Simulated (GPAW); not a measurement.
# How the form of the self-energy moves the gap of CaO (Fm-3m)

Wanted: the gap of CaO (Fm-3m) under several approximations, with cost.

Program: GPAW 26.7.0. Level of theory: PBE and many-body steps on it, plane waves. Results are calculated unless marked as measured.

**1. Set-up**

Symmetry: Fm-3m, No. 225, cubic system. The conventional cell has a = 4.807 Å, b = 4.807 Å, c = 4.807 Å, α = 90.00°, β = 90.00°, γ = 90.00°. Nearest to Ca lie 6 O at 2.40 Å. O has 6 Ca at 2.40 Å nearest. Farther neighbours and most contacts between anions are not listed.

Coordinates:

```cif
data_structure
_symmetry_space_group_name_H-M 'P 1'
_symmetry_Int_Tables_number 1
_cell_length_a 3.3991
_cell_length_b 3.3991
_cell_length_c 3.3991
_cell_angle_alpha 60.000
_cell_angle_beta 60.000
_cell_angle_gamma 60.000
_cell_volume 27.77
loop_
_atom_site_label
_atom_site_type_symbol
_atom_site_fract_x
_atom_site_fract_y
_atom_site_fract_z
_atom_site_occupancy
Ca1 Ca 0.00000 0.00000 0.00000 1
O2 O 0.50000 0.50000 0.50000 1
```

The cell and positions are those that the Materials Project relaxed with its own functionals (PBE, PBE+U or r2SCAN), kept fixed.

**2. Empty states on the mesh, 6×6×6 mesh, 98 bands**

This step: GPAW 26.7.0; DFT, PBE, plane waves, PAW.

The sums over transitions need many empty states on a uniform mesh; this step solves for them.

File run.py:

```python
import json
import numpy as np
from gpaw.mpi import world
from gpaw import GPAW

calc = GPAW('gs.gpw').fixed_density(kpts={'size': (6, 6, 6), 'gamma': True},
    parallel={'domain': 1, 'band': 1},
    txt='nscf.txt')
calc.diagonalize_full_hamiltonian(nbands=98)
calc.write('full.gpw', mode='all')
res = {}
kpts = calc.get_ibz_k_points()
res['kpts'] = kpts
res['eigenvalues'] = [calc.get_eigenvalues(kpt=k) for k in range(len(kpts))]
res['n_electrons'] = calc.get_number_of_electrons()

if world.rank == 0:
    with open('result.json', 'w') as f:
        json.dump(res, f, default=lambda x: x.tolist())
```

Started as:

```sh
> mpirun -n 4 gpaw python run.py
```

Numbers of over 12 decimals in the logs are rounded to 6 here.

What it wrote:

```text
Diagonalizing LCAO Hamiltonian
Converting LCAO to pw mode
convergence criteria:
- Maximum integral of absolute [eigenst]ate change: 4e-08 eV^2 / valence electron
maximum number of iterations: 100

SCF iterations
|iter     |     time |      energy | eigst |  dens |
|iter:   1|  |             | +2.49 |       |
|iter:   2|  |             | +1.04 |       |
|iter:   3|  |             | +0.04 |       |
[...]
|iter:   8|  |             | -6.15 |       |
|iter:   9|  |             | -7.31 |       |
|iter:  10|  |             | -8.25c|       |
SCF steps: 10
  __  _  _
 | _ |_)|_||  |
 |__||  | ||/\| - 26.7.0

Input parameters:
  mode=PW(ecut=600.0),
  convergence={'density': 1e-06, 'bands': -3},
  gpts=array([20, 20, 20]),
  kpts=MonkhorstPack(size=(6, 6, 6), gamma=True),
  maxiter=100,
  nbands=15,
  occupations=Occupations(name='fermi-dirac', width=0.001, fixmagmom=False),
  parallel={'domain': 1, 'band': 1},
  xc=XC(name='PBE')
Matrix size: 941x941
# Writing to full.gpw (mode='all')
  [... matrices ...]

timing:  # [seconds]
  Total: 4.205  # ━━━━━━━━━━━━━━━━━━━━━━━━━━━━━━━━━━━━━━━━━━━━━━━━━━━━━━━━━━━
```

Elapsed: 8.3 s, on 4 MPI ranks of Arm Neoverse V1, shared host; peak memory 0.93 GiB; 33 s of CPU time.

This step gave:

```
gap                                                           : 3.693 eV
k of the valence top                                          : 0, 0, 0
k of the conduction bottom                                    : 0.5, 0.5, 0
least direct gap                                              : 4.066 eV
k points computed                                             : 16
lowest point of the top converged band, above the valence top : 115.0890 eV
```

On this mesh the gap is 3.693 eV.

**3. G0W0, Godby-Needs plasmon pole**

Now the one-shot GW correction: screening in the RPA, then the self-energy of the levels asked for.

This step: G0W0 with a vertex from the rALDA kernel on PBE, plane waves, PAW.

File run.py:

```python
import json
import numpy as np
from gpaw.mpi import world
from gpaw.response.g0w0 import G0W0

gw = G0W0('full.gpw',
    filename='gw',
    kpts=[0, 12],
    bands=(6, 10),
    ecut=125,
    nbands=88,
    integrate_gamma='WS',
    ppa=True,
    xc='rALDA',
    fxc_mode=None,
    fxc_modes=['GWP', 'GWS', 'GWG'],
    do_GW_too=True)
gw.calculate()
res = {mode: {k: v for k, v in r.items() if k != 'sigma_eskwn'}
       for mode, r in gw.all_results.items()}

if world.rank == 0:
    with open('result.json', 'w') as f:
        json.dump(res, f, default=lambda x: x.tolist())
```

Started as:

```sh
> mpirun -n 4 gpaw python run.py
```

What it wrote:

```text
Using integrator: PointIntegrator
FrequencyGridDescriptor(from 0.000+0.000j to 0.000+27.211j eV, 2 points)
Nonperiodic BCs:  [False False False]
Using integrator: PointIntegrator
FrequencyGridDescriptor(from 0.000+0.000j to 0.000+27.211j eV, 2 points)
Nonperiodic BCs:  [False False False]
  ___  _ _ _
 |   || | | |
 | | || | | |
 |__ ||_____|
 |___|

BZ k-points: Symmetries present (total): 48

  [... matrices ...]
216 k-points: 6 x 6 x 6 Monkhorst-Pack grid + [1/12,1/12,1/12]
16 k-points in the irreducible part of the Brillouin zone
       k-points in crystal coordinates                weights
   0:     0.00000000    0.00000000    0.00000000          1/216
   1:     0.16666667    0.16666667    0.00000000          6/216
   2:     0.16666667    0.16666667    0.16666667          8/216
   3:     0.33333333    0.16666667    0.16666667         12/216
   4:     0.33333333    0.33333333   -0.33333333         12/216
   5:     0.33333333    0.33333333    0.00000000          6/216
   6:     0.33333333    0.33333333    0.16666667         24/216
   7:     0.33333333    0.33333333    0.33333333          8/216
   8:     0.50000000    0.33333333   -0.33333333         24/216
   9:     0.50000000    0.33333333   -0.16666667         12/216
          ...
  15:     0.50000000    0.50000000    0.50000000          4/216

Distributing spins, k-points and bands (1 x 2 x 4) over 4 processes
Number of blocks: 1

Quasi particle states:
k-points (IBZ indices): [0, 12]
Band range: (6, 10)
  [... matrices ...]
Computational parameters:
Plane wave cut-off: 125 eV
Number of bands: 88
Coulomb cutoff: None
Broadening: 0.1 eV

fxc modes: GW, GWG, GWP, GWS
Kernel: rALDA
Using Godby-Needs plasmon-pole approximation:
  Fitting energy: i*E0, E0 = 1.000 Hartree
Summing all q:

Calculating screened Coulomb potential
No Coulomb truncation
FrequencyGridDescriptor(from 0.000+0.000j to 0.000+27.211j eV, 2 points)
Removing empty qpoint cache files...

Calculating chi0 body with:
    Ground state adapter containing:
    Number of spins: 1
    Number of kpoints: 216
    Number of irreducible kpoints: 16
    Number of completely occupied states: 8
    Number of partially occupied states: 8
    Occupied states memory: 0.9765625 M / cpu

    Linear response parametrization:
    q_c: [1.3877787807814457e-17, 1.3877787807814457e-17, 1.3877787807814457e-17]
    Number of frequency points: 2
    Planewave cutoff: 125.0
    Number of bands: 88
    Number of planewaves: 89
    Broadening (eta): 1e-06
    comm.size: 4
    kncomm.size: 4
    blockcomm.size: 1

    Memory estimate of potentially large arrays:
        chi0_wGG: 0.241730 M / cpu
Integrating chi0 body.

Symmetries of q_c:
    Direct symmetries (Uq -> q): 48
    Indirect symmetries (TUq -> q): 0
In total 48 allowed symmetries.

  [... matrices ...]
16 groups of equivalent kpoints. 92.592593% reduction.

Integral kind: response function
Integrating chi0 head and wings.

Symmetries of q_c:
    Direct symmetries (Uq -> q): 48
    Indirect symmetries (TUq -> q): 0
In total 48 allowed symmetries.

  [... matrices ...]
16 groups of equivalent kpoints. 92.592593% reduction.

Integral kind: response function wings
Calculating rALDA kernel at 125.0 eV cutoff
q point 0 complete
q point 1 complete
q point 2 complete
q point 3 complete
q point 4 complete
q point 5 complete
q point 6 complete
q point 7 complete
q point 8 complete
q point 9 complete
q point 10 complete
[... the further q-points ...]

Results:
f:      Occupation numbers
eps:     KS-eigenvalues [eV]
vxc:     KS vxc [eV]
exx:     Exact exchange [eV]
sigma:   Self-energies [eV]
dsigma:  Self-energy derivatives
Z:       Renormalization factors
qp:      QP-energies [eV]

k-point 0 (0): (0.000, 0.000, 0.000)                GWP
band       f     eps     vxc     exx   sigma  dsigma       Z      qp
                                                                  GWP
   6   1.000   4.774 -20.216 -25.441   4.327  -0.288   0.776   4.076
   7   1.000   4.774 -20.216 -25.441   4.327  -0.288   0.776   4.076
   8   0.000   9.507 -12.128  -7.580  -3.930  -0.191   0.840  10.025
   9   0.000  11.013 -14.936  -7.738  -4.676  -0.213   0.824  13.093
                                                                  GWS
   6   1.000   4.774 -20.216 -25.441   4.137  -0.257   0.796   3.908
   7   1.000   4.774 -20.216 -25.441   4.137  -0.257   0.796   3.908
[...]
GWG
[...]
GW
[...]
k-point 1 (12): (0.500, 0.500, 0.000)                GWP
band       f     eps     vxc     exx   sigma  dsigma       Z      qp
                                                                  GWP
[...]
GWS
[...]
GWG
[...]
GW
[...]
7   1.000   4.400 -19.820 -25.196   4.128  -0.266   0.790   3.414
   8   0.000   8.466 -12.155  -6.386  -4.018  -0.178   0.849   9.952
   9   0.000  12.797 -17.593 -10.005  -4.552  -0.213   0.824  15.300
```

It took 2 min on 4 MPI ranks; peak memory 1.8 GiB.

This step gave:

```yaml
gap_with_the_vertex_in_the_polarisability: 5.735 eV
gap_with_the_vertex_in_the_self_energy: 6.481 eV
gap_with_the_vertex_in_both: 6.207 eV
g0w0_gap_on_the_points_computed: 6.056 eV
least_direct_g0w0_gap_on_the_computed_points: 6.256 eV
z_at_the_valence_top: 0.7890
z_at_the_conduction_bottom: 0.8486
starting_gap_on_the_mesh: 3.693 eV
k_of_the_valence_top: 0, 0, 0
k_of_the_conduction_bottom: 0.5, 0.5, 0
```

The gap on the mesh goes from 3.69 eV to 6.06 eV, a correction of +2.36 eV.

**4. G0W0 with rALDA vertex**

Edit run.py of step 3 so:

```diff
@@ -9,4 +9,4 @@
     bands=(6, 10),
-    ecut=125,
-    nbands=88,
+    ecut=75,
+    nbands=40,
     integrate_gamma='WS',
@@ -14,5 +14,3 @@
     xc='rALDA',
-    fxc_mode=None,
-    fxc_modes=['GWP', 'GWS', 'GWG'],
-    do_GW_too=True)
+    fxc_mode='GWG')
 gw.calculate()
```

Started as:

```sh
> mpirun -n 4 gpaw python run.py
```

What it wrote:

```text
Using integrator: PointIntegrator
FrequencyGridDescriptor(from 0.000+0.000j to 0.000+27.211j eV, 2 points)
Nonperiodic BCs:  [False False False]
Using integrator: PointIntegrator
FrequencyGridDescriptor(from 0.000+0.000j to 0.000+27.211j eV, 2 points)
Nonperiodic BCs:  [False False False]
  ___  _ _ _
 |   || | | |
 | | || | | |
 |__ ||_____|
 |___|

BZ k-points: Symmetries present (total): 48

  [... matrices ...]
216 k-points: 6 x 6 x 6 Monkhorst-Pack grid + [1/12,1/12,1/12]
16 k-points in the irreducible part of the Brillouin zone
       k-points in crystal coordinates                weights
   0:     0.00000000    0.00000000    0.00000000          1/216
   1:     0.16666667    0.16666667    0.00000000          6/216
   2:     0.16666667    0.16666667    0.16666667          8/216
[...]
9:     0.50000000    0.33333333   -0.16666667         12/216
          ...
  15:     0.50000000    0.50000000    0.50000000          4/216

Distributing spins, k-points and bands (1 x 2 x 4) over 4 processes
Number of blocks: 1

Quasi particle states:
k-points (IBZ indices): [0, 12]
Band range: (6, 10)
  [... matrices ...]
Computational parameters:
Plane wave cut-off: 75 eV
Number of bands: 40
Coulomb cutoff: None
Broadening: 0.1 eV

fxc modes: GWG
Kernel: rALDA
Using Godby-Needs plasmon-pole approximation:
  Fitting energy: i*E0, E0 = 1.000 Hartree
Summing all q:

Calculating screened Coulomb potential
No Coulomb truncation
FrequencyGridDescriptor(from 0.000+0.000j to 0.000+27.211j eV, 2 points)
Removing empty qpoint cache files...

Calculating chi0 body with:
    Ground state adapter containing:
    Number of spins: 1
    Number of kpoints: 216
    Number of irreducible kpoints: 16
    Number of completely occupied states: 8
[...]
Linear response parametrization:
    q_c: [1.3877787807814457e-17, 1.3877787807814457e-17, 1.3877787807814457e-17]
    Number of frequency points: 2
    Planewave cutoff: 75.0
    Number of bands: 40
    Number of planewaves: 51
    Broadening (eta): 1e-06
    comm.size: 4
    kncomm.size: 4
    blockcomm.size: 1

    Memory estimate of potentially large arrays:
        chi0_wGG: 0.079376 M / cpu
Integrating chi0 body.

Symmetries of q_c:
    Direct symmetries (Uq -> q): 48
    Indirect symmetries (TUq -> q): 0
In total 48 allowed symmetries.

  [... matrices ...]
16 groups of equivalent kpoints. 92.592593% reduction.

Integral kind: response function
Integrating chi0 head and wings.

Symmetries of q_c:
    Direct symmetries (Uq -> q): 48
    Indirect symmetries (TUq -> q): 0
In total 48 allowed symmetries.

  [... matrices ...]
16 groups of equivalent kpoints. 92.592593% reduction.

Integral kind: response function wings
Calculating rALDA kernel at 75.0 eV cutoff
q point 0 complete
q point 1 complete
q point 2 complete
[...]
q point 10 complete
q point 11 complete
[... the further q-points ...]

Results:
f:      Occupation numbers
eps:     KS-eigenvalues [eV]
vxc:     KS vxc [eV]
exx:     Exact exchange [eV]
sigma:   Self-energies [eV]
dsigma:  Self-energy derivatives
Z:       Renormalization factors
qp:      QP-energies [eV]

k-point 0 (0): (0.000, 0.000, 0.000)                GWG
band       f     eps     vxc     exx   sigma  dsigma       Z      qp
                                                                  GWG
   6   1.000   4.774 -20.216 -25.441   4.569  -0.271   0.787   4.257
   7   1.000   4.774 -20.216 -25.441   4.569  -0.271   0.787   4.257
   8   0.000   9.507 -12.128  -7.580  -3.350  -0.163   0.860  10.537
[...]
k-point 1 (12): (0.500, 0.500, 0.000)                GWG
band       f     eps     vxc     exx   sigma  dsigma       Z      qp
                                                                  GWG
[...]
8   0.000   8.466 -12.155  -6.386  -3.570  -0.164   0.859  10.355
   9   0.000  12.797 -17.593 -10.005  -4.179  -0.189   0.841  15.663
```

Run time: 32 s. Hardware: 4 MPI ranks; peak memory 1.2 GiB.

This step gave:

```
quasiparticle gap on the points computed              : 6.098 eV
least direct quasiparticle gap on the computed points : 6.280 eV
Z at the valence top                                  : 0.7869
Z at the conduction bottom                            : 0.8588
starting gap on the mesh                              : 3.693 eV
k of the valence top                                  : 0, 0, 0
k of the conduction bottom                            : 0.5, 0.5, 0
```

Against G0W0 in GPAW (6×6×6 mesh, 88 bands, screening to 125 eV, Godby-Needs plasmon pole), the gap moves by +0.042 eV.

**5. Side by side**

Times are wall times on 4 MPI ranks of Arm Neoverse V1, shared host, good to a factor of about two.

| run | mesh | bands | screening cutoff (eV) | DFT gap (eV) | gap on the mesh (eV) | direct (eV) | time |
| --- | --- | --- | --- | --- | --- | --- | --- |
| G0W0, Godby-Needs plasmon pole | 6×6×6 | 88 | 125 | 3.693 | 6.056 | 6.256 | 2 min |
| G0W0 with rALDA vertex | 6×6×6 | 40 | 75 | 3.693 | 6.098 | 6.280 | 32 s |

**6. Summary of results**

| Quantity | Value |
| --- | --- |
| G0W0, Godby-Needs plasmon pole | 6.056 eV |
| G0W0 with rALDA vertex | 6.098 eV |
| known limits | not at the basis limit |

In words: G0W0 with rALDA vertex: +0.042 eV against G0W0, Godby-Needs plasmon pole, at other bands or cutoff, so not like for like. With the rALDA kernel as a vertex the gap is 5.73 eV (in the polarisability), 6.48 eV (in the self-energy) and 6.21 eV (in both), against 6.06 eV without. Bands and cutoff are finite, so the gap is not at the basis limit. The miss can reach some tenths of an eV and take either sign; the mesh is an error of its own. These stock PAW sets were not made for GW. In the G0W0 runs levels were corrected at 2 k points alone, so a gap called «on the mesh» is the least over those, and an edge elsewhere would be missed.

[Paths, hosts, dates, memory and timing lines, banners, echoed tables and standing remarks are left out of the program output.]

[Logs are printed without paths, hosts, clocks, repeated set-up lines and the standing remarks that a program may print on its own settings, such as how far it seeks lower states.]

[Runs of the session that timed out or met a known fault of the program may be left out.]

[Hosts, paths, dates, database ids (printed as entryN), source tags and the programs' standing remarks are cut or masked in the printed files.]
